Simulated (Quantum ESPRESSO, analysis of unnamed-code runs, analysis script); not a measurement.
Records of electronic-structure calculations.

## How much does a low cutoff cost V_N in AlN (P6_3mc)? (Quantum ESPRESSO)

The cell holds 71 atoms: 36 Al and 35 N. Its edges and angles: a = 9.247 Å, b = 9.247 Å, c = 9.873 Å, α = 90.0°, β = 90.0°, γ = 120.0°. It derives from AlN (space group P6_3mc). Nearest the centre at fractional (0.556, 0.444, 0.440): Al34 at 1.89 Å, Al57 at 1.89 Å, Al26 at 1.90 Å, Al33 at 1.93 Å, N59 at 3.02 Å, N28 at 3.02 Å, N63 at 3.02 Å, N35 at 3.02 Å. The cell carries charge +1.

```yaml
method: Quantum ESPRESSO plane-wave DFT, PBEsol, GBRV 1.5 PBEsol potentials; relaxation of all atoms of a defect supercell at fixed charge in a uniform background (and 1 further level or step)
program: Quantum ESPRESSO 7.5 and analysis script
settings_of_one_run: k points one point (1/4, 1/4, 1/4), cutoff 367.354 eV, 145 bands, potential files Al: al_pbesol_v1.uspp.F.UPF, N: n_pbesol_v1.2.uspp.F.UPF, valence Al: 3.0, N: 5.0 e, potential kinds Al: us, N: us, strain -0.0105 linear, eps taken at zero strain, pp set GBRV 1.5 PBEsol, ecut scale 0.6, cell from relaxed with Quantum ESPRESSO at this level in an earlier run
cost: 6 runs, 29 min in all on 4 MPI ranks of Arm Neoverse V1, shared host (the runs of this entry)
notes: The cell carries charge +1 in a uniform background. The program’s warnings: negative rho. Of the steps between neighbouring charges, (+3/+2) (-0.08 eV) and (+2/+1) (-0.03 eV) lie outside the gap. Where such a step puts a carrier into a host band, it costs more at these k-points than at the band edge (no band-filling term is applied), and its value means little; where the carrier stays bound, the too small gap or a large relaxation puts the step outside. Keep in mind: one k-point off the zone centre stands for the whole zone; PBEsol makes the gap too small and tends to spread out bound carriers.
difference_in_the_gap: 0.043 eV
largest_difference_in_a_level: 0.014 eV
largest_difference_in_a_formation_energy: 0.051 eV
```

The corrected levels differ by at most 0.014 eV, at (+3/+2), the gaps by 0.043 eV and the formation energies by 0.051 eV. The cutoff of 27 Ry gives no stable level inside the gap between charges +1 and +3, with (+2/+1) at -0.03 (just under the valence top) eV from the valence top, in a gap of 4.31 eV (charges +1 to +3 were run).

[Logs are printed without paths, hosts, clocks, repeated set-up lines and the standing remarks that a program may print on its own settings, such as how far it seeks lower states.]

[Hosts, paths, dates, database ids (printed as entryN), source tags and the programs' standing remarks are cut or masked in the printed files.]
